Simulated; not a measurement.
# AlRu (Pm-3m): optical mode 1 T1u, singlet against strain, fitted and tested on a withheld row

System: AlRu (Pm-3m), 1 Al and 1 Ru in the cell. From the study “AlRu (Pm-3m) under biaxial strain in the (001) plane”.

Method: DFT PBEsol, scalar-relativistic, plane waves, PAW; PAW set soft_1. Settings shared by all rows: cutoff 420 eV. These are harmonic frequencies at zero temperature: anharmonic shifts, linewidths and thermal expansion are left out. The runs are without spin polarisation, although the cell has an odd electron count. The PAW files were made for PBE; the program adapts parts of them to the functional of the run, but their partial waves stay those of PBE, an approximation that was not tested in this session. Only the zone centre was solved, so an instability at another wavevector cannot show here.

Optical modes are counted from below at rest and tracked from member to member by their patterns, and modes that stay within 0.3 cm⁻¹ of each other stand once; labels, where given, are those at rest; the edges not held and the atoms are relaxed in each cell; all runs use 16×16×16 k points and Methfessel-Paxton smearing of 0.2 eV.

Computed values, one withheld:

```csv
strain (%),"optical mode 1 T1u, singlet (cm⁻¹)"
-4,357.34
-3,348.91
-2,340.07
-1,330.89
0,321.47
1,311.88
2,302.23
3,292.60
4,?
```

Q: What optical mode 1 T1u, singlet should the row at strain = 4 % hold? Fit a suitable law to the other rows.

**Law.** A mode that keeps its pattern shifts smoothly with strain, linearly at first; a cubic holds the slope and its change. In symbols, ω = c0 + c1 x + c2 x² + c3 x³, x in %, with optical mode 1 T1u, singlet in cm⁻¹.

**Fit.** Least squares on 8 rows gives c0 = 321.465, c1 = -9.518, c2 = -0.078766 and c3 = 0.014672.

```csv
strain (%),computed,fit,computed − fit
-4,357.34,357.338,0.002
-3,348.91,348.914,-0.004
-2,340.07,340.069,0.001
-1,330.89,330.890,0.000
0,321.47,321.465,0.005
1,311.88,311.883,-0.003
2,302.23,302.231,-0.001
3,292.60,292.598,0.002
```

At zero strain the mode shifts by -9.52 cm⁻¹, or -2.96 %, for each percent of strain.

**Prediction.** At strain = 4 % the law predicts 283.072 cm⁻¹. The computed value is 283.10 cm⁻¹, 0.028 above the prediction (under 0.1 % of it). The row lies beyond the fitted rows, so this is an extrapolation. The miss is 10 times the rms residual of the fit, 0.003.

Measured cost of this study's runs, whether or not they are used above (PBEsol, AlRu, 2 atoms, cutoff 420 eV), all on 4 threads of Arm Neoverse V1, shared host:

| run | k-mesh | runs | wall time |
| --- | --- | --- | --- |
| cell relaxation | 14×14×14 | 1 | 3.2 s |
| cell relaxation | 16×16×16 | 9 | 3.6 to 15 s each |
| DFPT phonons | 16×16×16 | 9 | 9.5 to 28 s each |

[Logs are printed without paths, hosts, clocks, repeated set-up lines and the standing remarks that a program may print on its own settings, such as how far it seeks lower states.]

[Hosts, paths, dates, database ids (printed as entryN), source tags and the programs' standing remarks are cut or masked in the printed files.]
